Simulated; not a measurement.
# TaC (Fm-3m): modes against biaxial strain in the (001) plane

Aim: how do the optical modes of TaC (Fm-3m) shift and split under this strain?

Main program and level: unnamed code; DFT PBEsol, scalar-relativistic, plane waves, PAW; PAW set soft_1.

The database entry behind the starting cell differs from later determinations by our own check (0.1 to 0.3 % short, probably kX units), so it need not match the best structure at ambient conditions.

## Step 1: The structure

It takes space group Fm-3m (No. 225, cubic). Conventional cell: a = 4.446 Å, b = 4.446 Å, c = 4.446 Å, α = 90.00°, β = 90.00°, γ = 90.00°. Nearest to C lie 6 Ta at 2.22 Å. Ta has 6 C at 2.22 Å nearest. Farther neighbours are not listed.

## Step 2: Relaxation

Harmonic phonons are second derivatives at a point where the forces vanish, and they are wanted at zero stress, so atoms and cell are relaxed first.

Contents of input.yaml:

```yaml
crystal:
  lattice:
    - [0.0, 2.223, 2.223]
    - [2.223, 0.0, 2.223]
    - [2.223, 2.223, 0.0]
  atoms:
    - { symbol: C, position: [0.5, 0.5, 0.5] }
    - { symbol: Ta, position: [0.0, 0.0, 0.0] }
kpoints:
  mp_grid: { grid: [16, 16, 16] }
hamiltonian:
  xc: pbesol
  pseudopotentials: { kind: paw, paw: { folder: soft_1 }, xc_functional: pbe }
scf:
  occupations: { method: gaussian, width: 0.1 }
output:
  forces: true
  stress: true
  eigenvalues: true
relax:
  adjacent_minimum: "off"
  f_tol: 0.005
  max_steps: 80
  cell: { stress_tol: 0.05 }
```

Run with:

```console
dft run input.yaml --threads 4 --pin off --max-ram 10240MiB --backend cpu --events-out ev --progress --plain --runs-dir out
```

Numbers of over 12 decimals in the logs are rounded to 6 here.

The log of the run:

```text
Engine: dft, aarch64-unknown-linux-gnu
Pseudopotentials: kind: paw
Pseudopotential: C, paw, valence charge 4, recommended cutoff 420 eV (normal), soft_1/C.paw
Pseudopotential: Ta, paw, valence charge 13, recommended cutoff 420 eV (normal), soft_1/Ta.paw
Functional definition: PBEsol
  exchange = pbesol_x
  correlation = pbesol_c
Crystal: 2 atoms, lattice volume = 21.971 Å³
Basis set: ecut = 420 eV, 411 PW (Γ), exchange–correlation on 48×48×48 points (8 copies of the dense FFT grid, shifted against one another)
Bands: 13, of which v1, the nominal top of the filled ones, is band 9 counted from 1 (8 counted from 0)
Symmetry: 48 space group operations
Space group: Fm-3m (ITA 225), of the structure as read, at distance tolerance 2.8e-5 Å
k-points: 145 of 4096
Non-local potential: C, projectors of the file, l = 0: 2, l = 1: 2, l = 2: 1
Non-local potential: Ta, projectors of the file, l = 0: 3, l = 1: 2, l = 2: 2, l = 3: 1
PAW form: soft (Blöchl's): semilocal exchange-correlation on the pseudo side does not see the compensation charge
PAW frozen core: C, regenerated for the run's functional, and the local potential with it (the file was generated under x = pbe(κ = 0.804, μ = 0.219515), c = pbe(β = 0.066725))
PAW frozen core: Ta, regenerated for the run's functional, and the local potential with it (the file was generated under x = pbe(κ = 0.804, μ = 0.219515), c = pbe(β = 0.066725))
PAW one-centre angular grid: C, 110 points (default); XC on 64 Gauss nodes
PAW one-centre angular grid: Ta, 590 points (default); XC on 64 Gauss nodes
Initial density: superposition of atomic densities (chi_scale 0.1, normalization cell, long waves kept (reshape's long-wave potential 0.00 eV rms))
Initial wavefunctions: pseudopotential atomic-orbital guess
Functional: x = pbesol(κ = 0.804, μ = 0.123457), c = pbesol(β = 0.046)
SCF iter   1: F=—  HF=-10056.303266 eV  |F-HF|=—  |Δ(HF+E_count)|=         —  Δρ=1.03e-1  dr2=3.28e0  ethr=3.10e-3  ⟨swp⟩=5.0  Hψ=8966  notcnv=0
preconditioner: auto → none  [metal: Δε(μ)=0.030 eV  Ē_g=11.084 eV  σ=0.100 eV  W_gap=0.17  n_scr=8 (ndim 8)  ℏωp=23.8 eV  f_vac=0.000  D(μ)=0.80/eV (n_scr^D=8)  sad-step TF]
SCF iter   2: F=—  HF=-10055.886629 eV  |F-HF|=—  |Δ(HF+E_count)|=   4.17e-1  Δρ=7.19e-2  dr2=1.62e0  ethr=3.10e-3  ⟨swp⟩=1.9  Hψ=3378  notcnv=0  defer=49
SCF iter   3: F=—  HF=-10055.465960 eV  |F-HF|=—  |Δ(HF+E_count)|=   4.21e-1  Δρ=7.43e-3  dr2=1.41e-2  ethr=3.10e-3  ⟨swp⟩=2.1  Hψ=3092  notcnv=0  defer=49
SCF iter   4: F=—  HF=-10055.463769 eV  |F-HF|=—  |Δ(HF+E_count)|=   2.19e-3  Δρ=6.74e-4  dr2=3.10e-5  ethr=8.30e-5  ⟨swp⟩=1.1  Hψ=3035  notcnv=0  defer=51
SCF iter   5: F=—  HF=-10055.463854 eV  |F-HF|=—  |Δ(HF+E_count)|=   8.57e-5  Δρ=1.28e-4  dr2=2.35e-6  ethr=1.82e-7  ⟨swp⟩=2.0  Hψ=2968  notcnv=0  defer=51
SCF iter   6: F=—  HF=-10055.463853 eV  |F-HF|=—  |Δ(HF+E_count)|=   8.65e-7  Δρ=5.28e-5  dr2=4.52e-7  ethr=1.38e-8  ⟨swp⟩=2.0  Hψ=3079  notcnv=0  defer=51
SCF iter   7: F=-10055.463853 eV  HF=-10055.463853 eV  |F-HF|=3.72e-8  |Δ(HF+E_count)|=   1.90e-7  Δρ=1.69e-5  dr2=4.86e-8  ethr=5.88e-10  ⟨swp⟩=6.2  Hψ=7972  notcnv=0
SCF 1 converged in 7 iterations: F = -10055.463853 eV  dr2 = 4.86e-8
  greatest PAW one-centre occupation: 0.999 electrons in one spin orbital (limit 2), on the Ta atom at site 1 (counted from 0), in its partial waves of l = 0
relax step   1: F+E_penalty+E_count = -10055.46385325 eV  Δ(F+E_penalty+E_count) = +0.000e0 eV  max|allowed force component| = 4.865e-30 eV/Å  Δτ_max = 0.0000 Å  P = -1.475 GPa  Ω = 21.971 Å³  (7 SCF iters, dr2 threshold 1.00e-7 eV, accepted)
Crystal: 2 atoms, lattice volume = 21.822 Å³
Initial density: handed on by an earlier stage of this run
Initial wavefunctions: those handed on with the density
iter 1 solved again at ethr=2.72e-6 eV; its pass at ethr=3.10e-3 eV (dr2=4.63e-4 eV) is discarded
SCF iter   1: F=—  HF=-10055.464436 eV  |F-HF|=—  |Δ(HF+E_count)|=         —  Δρ=1.30e-3  dr2=4.50e-4  ethr=2.72e-6  ⟨swp⟩=1.0  Hψ=10150  notcnv=0
preconditioner: auto → none  [metal: Δε(μ)=0.055 eV  Ē_g=10.438 eV  σ=0.100 eV  W_gap=0.30  n_scr=8 (ndim 8)  ℏωp=23.8 eV  f_vac=0.000  D(μ)=0.31/eV (n_scr^D=0)]
SCF iter   2: F=—  HF=-10055.464329 eV  |F-HF|=—  |Δ(HF+E_count)|=   1.07e-4  Δρ=4.30e-4  dr2=5.31e-5  ethr=2.65e-6  ⟨swp⟩=1.9  Hψ=2193  notcnv=0
SCF iter   3: F=—  HF=-10055.464316 eV  |F-HF|=—  |Δ(HF+E_count)|=   1.28e-5  Δρ=5.52e-5  dr2=5.09e-7  ethr=3.12e-7  ⟨swp⟩=2.0  Hψ=2266  notcnv=0
iter 4 did not close the SCF: its close was put off for the readings that it lacked (scf_convergence_deferred on its scf_iter line)
SCF iter   4: F=-10055.464316 eV  HF=-10055.464316 eV  |F-HF|=1.40e-9  |Δ(HF+E_count)|=   9.01e-8  Δρ=7.43e-6  dr2=6.95e-9  ethr=2.99e-9  ⟨swp⟩=2.1  Hψ=2392  notcnv=0
iter 5 did not close the SCF: its close was put off for the readings that it lacked (scf_convergence_deferred on its scf_iter line)
SCF iter   5: F=-10055.464316 eV  HF=-10055.464316 eV  |F-HF|=3.64e-12  |Δ(HF+E_count)|=  6.55e-10  Δρ=6.68e-7  dr2=3.53e-11  ethr=4.09e-11  ⟨swp⟩=2.4  Hψ=2868  notcnv=0
SCF iter   6: F=-10055.464316 eV  HF=-10055.464316 eV  |F-HF|=5.46e-12  |Δ(HF+E_count)|=  1.27e-11  Δρ=7.43e-8  dr2=1.53e-12  ethr=1.00e-12  ⟨swp⟩=1.0  Hψ=4521  notcnv=0
SCF 2 converged in 6 iterations: F = -10055.464316 eV  dr2 = 1.53e-12
relax step   2: F+E_penalty+E_count = -10055.46431570 eV  Δ(F+E_penalty+E_count) = -4.624e-4 eV  max|allowed force component| = 2.156e-29 eV/Å  Δτ_max = 0.0000 Å  P = +0.868 GPa  Ω = 21.822 Å³  energy of the carried Pulay correction = +1.751e-4 eV  (6 SCF iters, dr2 threshold 2.00e-7 eV, accepted)
Crystal: 2 atoms, lattice volume = 21.877 Å³
iter 1 solved again at ethr=3.71e-7 eV; its pass at ethr=3.10e-3 eV (dr2=6.31e-5 eV) is discarded
SCF iter   1: F=—  HF=-10055.464415 eV  |F-HF|=—  |Δ(HF+E_count)|=         —  Δρ=4.78e-4  dr2=6.14e-5  ethr=3.71e-7  ⟨swp⟩=1.0  Hψ=10140  notcnv=0
preconditioner: auto → none  [metal: Δε(μ)=0.055 eV  Ē_g=10.408 eV  σ=0.100 eV  W_gap=0.30  n_scr=8 (ndim 8)  ℏωp=23.8 eV  f_vac=0.000  D(μ)=0.32/eV (n_scr^D=0)]
SCF iter   2: F=—  HF=-10055.464400 eV  |F-HF|=—  |Δ(HF+E_count)|=   1.48e-5  Δρ=1.59e-4  dr2=7.27e-6  ethr=3.61e-7  ⟨swp⟩=1.9  Hψ=2189  notcnv=0
iter 3 did not close the SCF: its close was put off for the readings that it lacked (scf_convergence_deferred on its scf_iter line)
SCF iter   3: F=-10055.464398 eV  HF=-10055.464398 eV  |F-HF|=3.29e-8  |Δ(HF+E_count)|=   1.89e-6  Δρ=2.03e-5  dr2=6.91e-8  ethr=4.27e-8  ⟨swp⟩=2.0  Hψ=2271  notcnv=0
iter 4 did not close the SCF: its close was put off for the readings that it lacked (scf_convergence_deferred on its scf_iter line)
SCF iter   4: F=-10055.464398 eV  HF=-10055.464398 eV  |F-HF|=1.84e-10  |Δ(HF+E_count)|=   1.21e-8  Δρ=2.72e-6  dr2=9.27e-10  ethr=4.06e-10  ⟨swp⟩=2.2  Hψ=2421  notcnv=0
iter 5 did not close the SCF: its close was put off for the readings that it lacked (scf_convergence_deferred on its scf_iter line)
SCF iter   5: F=-10055.464398 eV  HF=-10055.464398 eV  |F-HF|=0.00e0  |Δ(HF+E_count)|=  9.82e-11  Δρ=2.39e-7  dr2=4.41e-12  ethr=5.45e-12  ⟨swp⟩=2.4  Hψ=2890  notcnv=0
SCF iter   6: F=-10055.464398 eV  HF=-10055.464398 eV  |F-HF|=3.64e-12  |Δ(HF+E_count)|=  1.82e-12  Δρ=2.50e-8  dr2=1.77e-13  ethr=1.00e-12  ⟨swp⟩=1.0  Hψ=4350  notcnv=0
SCF 3 converged in 6 iterations: F = -10055.464398 eV  dr2 = 1.77e-13
relax step   3: F+E_penalty+E_count = -10055.46439831 eV  Δ(F+E_penalty+E_count) = -8.261e-5 eV  max|allowed force component| = 2.630e-30 eV/Å  Δτ_max = 0.0000 Å  P = -0.005 GPa  Ω = 21.877 Å³  energy of the carried Pulay correction = +1.104e-4 eV  (6 SCF iters, dr2 threshold 2.00e-7 eV, accepted)
Initial wavefunctions: pseudopotential atomic-orbital guess (no wavefunctions were taken with the density)
iter 1 solved again at ethr=4.15e-8 eV; its pass at ethr=3.10e-3 eV (dr2=7.05e-6 eV) is discarded
SCF iter   1: F=—  HF=-10055.464295 eV  |F-HF|=—  |Δ(HF+E_count)|=         —  Δρ=1.24e-5  dr2=5.06e-9  ethr=4.15e-8  ⟨swp⟩=3.0  Hψ=14328  notcnv=0
preconditioner: auto → none  [metal: Δε(μ)=0.055 eV  Ē_g=10.410 eV  σ=0.100 eV  W_gap=0.30  n_scr=8 (ndim 8)  ℏωp=23.8 eV  f_vac=0.000  D(μ)=0.32/eV (n_scr^D=0)]
SCF iter   2: F=—  HF=-10055.464295 eV  |F-HF|=—  |Δ(HF+E_count)|=   2.26e-7  Δρ=6.05e-6  dr2=9.41e-10  ethr=2.98e-11  ⟨swp⟩=2.2  Hψ=3012  notcnv=0
iter 3 did not close the SCF: its close was put off for the readings that it lacked (scf_convergence_deferred on its scf_iter line)
SCF iter   3: F=-10055.464295 eV  HF=-10055.464295 eV  |F-HF|=1.27e-11  |Δ(HF+E_count)|=   1.31e-9  Δρ=6.00e-7  dr2=9.92e-12  ethr=5.54e-12  ⟨swp⟩=2.2  Hψ=3147  notcnv=0
iter 4 did not close the SCF: its close was put off for the readings that it lacked (scf_convergence_deferred on its scf_iter line)
SCF iter   4: F=-10055.464295 eV  HF=-10055.464295 eV  |F-HF|=9.09e-12  |Δ(HF+E_count)|=  1.09e-11  Δρ=4.26e-8  dr2=1.57e-13  ethr=1.00e-12  ⟨swp⟩=1.0  Hψ=1885  notcnv=0
iter 5 did not close the SCF: its close was put off for the readings that it lacked (scf_convergence_deferred on its scf_iter line)
SCF iter   5: F=-10055.464295 eV  HF=-10055.464295 eV  |F-HF|=1.82e-12  |Δ(HF+E_count)|=    0.00e0  Δρ=4.46e-9  dr2=4.26e-15  ethr=1.00e-12  ⟨swp⟩=1.0  Hψ=1885  notcnv=0
iter 6 did not close the SCF: its close was put off for the readings that it lacked (scf_convergence_deferred on its scf_iter line)
SCF iter   6: F=-10055.464295 eV  HF=-10055.464295 eV  |F-HF|=3.64e-12  |Δ(HF+E_count)|=  1.82e-12  Δρ=8.73e-10  dr2=1.32e-16  ethr=1.00e-12  ⟨swp⟩=1.0  Hψ=1885  notcnv=0
SCF iter   7: F=-10055.464295 eV  HF=-10055.464295 eV  |F-HF|=1.82e-12  |Δ(HF+E_count)|=  3.64e-12  Δρ=1.49e-10  dr2=2.87e-18  ethr=1.00e-12  ⟨swp⟩=2.0  Hψ=4794  notcnv=0
SCF 4 converged in 7 iterations: F = -10055.464295 eV  dr2 = 2.87e-18
relax step   4: F+E_penalty+E_count = -10055.46429549 eV  Δ(F+E_penalty+E_count) = +1.028e-4 eV  max|allowed force component| = 3.583e-30 eV/Å  Δτ_max = 0.0000 Å  P = -0.011 GPa  Ω = 21.877 Å³  stress off target by 1.13e-2 GPa  SCF on the basis re-selected at this cell (its energy is not comparable with the rows above)  (7 SCF iters)
basis re-selected at this cell: Δ(F+E_penalty+E_count) = +1.028e-4 eV, ΔP = -0.006 GPa vs the last step (what re-selecting the basis moved, of the pressure what is left beyond the Pulay correction that the steps carried, after the strain that the cell walked since its last selection, with what the two solves' SCF thresholds leave and, on support functions, any second-order correction that the steps lacked; it is no m [...]
SCF converged after 7 iterations
Free energy (F): -10055.464295 eV
Harris-Foulkes:  -10055.464295 eV  (|F-HF|=1.82e-12)
Internal energy: -10055.462720 eV  (E = F + TS)
E sigma→0 (E₀):  -10055.463508 eV
Entropy (-TS):   -0.001576 eV (-0.788 meV/atom)
Fermi energy:    19.951622 eV
--- Per-component energies (eV) ---
  E_band       = -64.278649
  E_kinetic    = 480.740794
  E_local      = -541.347325  (includes V_loc(G=0)·N_el)
  E_nonlocal   = 15.019356
  E_hartree    = 193.706393
  E_xc         = -367.062003
  E_vxc        = -293.306421  (∫ρ·V_xc dr)
  E_paw        = -8277.433900  (= ΣΔE_a)
  E_vpaw       = -112.797959  (= ΣTr[D̂ρ^β])
  E_aug_tail   = 0.000120  (compensation charges beyond the density's cutoff)
  E_ewald      = -1559.320968
  E_core_change = 0.234813  (= ΣΔE_core)
  E_smearing   = -0.001576  (= −TS)
  E_closure    = 0.000000  (closes the sum)
  Σ components = -10055.464295   (vs F -10055.464295, Δ=0.00e0)
--- Forces (eV/Å), atoms counted from 1 ---
  atom   1  C      0.00000000    -0.00000000    -0.00000000
  atom   2  Ta    -0.00000000     0.00000000     0.00000000
  max |Σ_I F_I| component: 5.46e-30 eV/Å
--- Stress (GPa, compression-positive) ---
       -0.011328      -0.000000      -0.000000
       -0.000000      -0.011328      -0.000000
       -0.000000      -0.000000      -0.011328
  P = ⅓ Tr σ = -0.0113 GPa (-0.113 kbar)
--- Band table (eV; the first three rows and the last of 145) ---
  k-point 0: bands = [... 5 lower, 18.6158, 18.6158, 18.6158, 19.5101, 19.5101, 19.5101, 20.6507, 20.6507]
  k-point 1: bands = [... 5 lower, 18.0188, 18.3690, 18.3690, 19.1297, 19.1297, 19.8702, 21.5003, 21.5003]
  k-point 2: bands = [... 5 lower, 16.9850, 17.4988, 17.4988, 19.2950, 19.2950, 20.2880, 22.8624, 22.8624]
  k-point 144: bands = [... 5 lower, 14.6464, 14.9655, 14.9655, 21.6202, 21.6202, 24.1804, 25.0280, 26.5292]
--- Relaxed structure (3 steps of the walk, 3 accepted, 1 SCFs on fresh bases) ---
  F+E_penalty+E_count = -10055.46429549 eV   max|allowed force component| = 3.583e-30 eV/Å   (the final SCF, on the basis selected at the relaxed cell)
  cell:  # Å, volume = 21.8771 Å³
    - [0, 2.219831, 2.219831]
    - [2.219831, 0, 2.219831]
    - [2.219831, 2.219831, 0]
  atoms:
    - { symbol: C, position: [0.5, 0.5, 0.5] }
    - { symbol: Ta, position: [0, 0, 0] }
```

Elapsed: 3.8 s, on 4 threads of Arm Neoverse V1, shared host; peak memory 0.35 GiB; 13 s of CPU time.

The steps of the relaxation:

| step | energy less that of the first step (eV) | largest force component (eV/Å) | pressure (GPa) | volume (Å³) |
| --- | --- | --- | --- | --- |
| 1 | 0.0000 | 0.0000 | -1.48 | 21.97 |
| 2 | -0.0005 | 0.0000 | 0.87 | 21.82 |
| 3 | -0.0005 | 0.0000 | -0.01 | 21.88 |
| 4* | -0.0004 | 0.0000 | -0.01 | 21.88 |

Relaxation steps marked * repeat the geometry before them on a plane-wave basis chosen anew for their cell, so energy and pressure can jump there.

Forces are held to the 48 operations that the run works with; a distortion that breaks them can't arise in this run.

| conventional cell, symmetrised | before | after | change |
| --- | --- | --- | --- |
| a (Å) | 4.446 | 4.440 | -0.1 % |
| b (Å) | 4.446 | 4.440 | -0.1 % |
| c (Å) | 4.446 | 4.440 | -0.1 % |
| volume (Å³/atom) | 10.99 | 10.94 | -0.4 % |

The relaxed structure:

```xyz
2
Lattice="0.0000 2.2198 2.2198 2.2198 0.0000 2.2198 2.2198 2.2198 0.0000" Properties=species:S:1:pos:R:3 pbc="T T T"
C     2.2198    2.2198    2.2198
Ta    0.0000    0.0000    0.0000
```

Numbers from this step:

```
pressure          : -0.01133 GPa
volume per atom   : 10.94 Å³
gap on the k-mesh : 0 eV
```

In this step the volume went from 10.99 to 10.94 Å³/atom.

## Step 3: Tight relaxation

Phonons need small forces and stress, so the relaxation is finished with tight tolerances on 16×16×16 k points.

input.yaml, the sections that differ from step 2:

```yaml
crystal:
  lattice:
    - [0.0, 2.2198309293, 2.2198309293]
    - [2.2198309293, 0.0, 2.2198309293]
    - [2.2198309293, 2.2198309293, 0.0]
  atoms:
    - { symbol: C, position: [0.5, 0.5, 0.5] }
    - { symbol: Ta, position: [0.0, 0.0, 0.0] }
scf:
  occupations: { method: methfessel_paxton, width: 0.2 }
relax:
  adjacent_minimum: "off"
  f_tol: 0.001
  max_steps: 60
  cell: { stress_tol: 0.01 }
# kpoints, hamiltonian, output: as in step 2
```

The log of the run:

```text
[...]
Crystal: 2 atoms, lattice volume = 21.877 Å³
Basis set: ecut = 420 eV, 411 PW (Γ), exchange–correlation on 48×48×48 points (8 copies of the dense FFT grid, shifted against one another)
Bands: 13, of which v1, the nominal top of the filled ones, is band 9 counted from 1 (8 counted from 0)
Symmetry: 48 space group operations
[...]
k-points: 145 of 4096
[...]
k-point 144: bands = [... 5 lower, 14.6482, 14.9674, 14.9674, 21.6224, 21.6224, 24.1827, 25.0306, 26.5321]
--- Relaxed structure (3 steps of the walk, 3 accepted, 1 SCFs on fresh bases) ---
[...]
cell:  # Å, volume = 21.8750 Å³
    - [0, 2.219761, 2.219761]
    - [2.219761, 0, 2.219761]
    - [2.219761, 2.219761, 0]
  atoms:
    - { symbol: C, position: [0.5, 0.5, 0.5] }
    - { symbol: Ta, position: [0, 0, 0] }
[key lines of the parts left out:]
SCF converged after 3 iterations
Free energy (F): -10055.462641 eV
Fermi energy:    19.955783 eV
P = ⅓ Tr σ = 0.0001 GPa (0.001 kbar)
```

Elapsed: 3.4 s, on 4 threads; peak memory 0.34 GiB; 12 s of CPU time.

Little changed from the start: no atom moved by 0.005 Å and no cell edge by 0.1 %.

Numbers from this step:

| Quantity | Value |
| --- | --- |
| pressure | 1.04e-4 GPa |

The forces vanish by symmetry and the pressure is 0.000 GPa, within the tolerances set. The cell now holds 10.94 Å³/atom.

[end of part 1 of 2]

[Logs are printed without paths, hosts, clocks, repeated set-up lines and the standing remarks that a program may print on its own settings, such as how far it seeks lower states.]

[Hosts, paths, dates, database ids (printed as entryN), source tags and the programs' standing remarks are cut or masked in the printed files.]
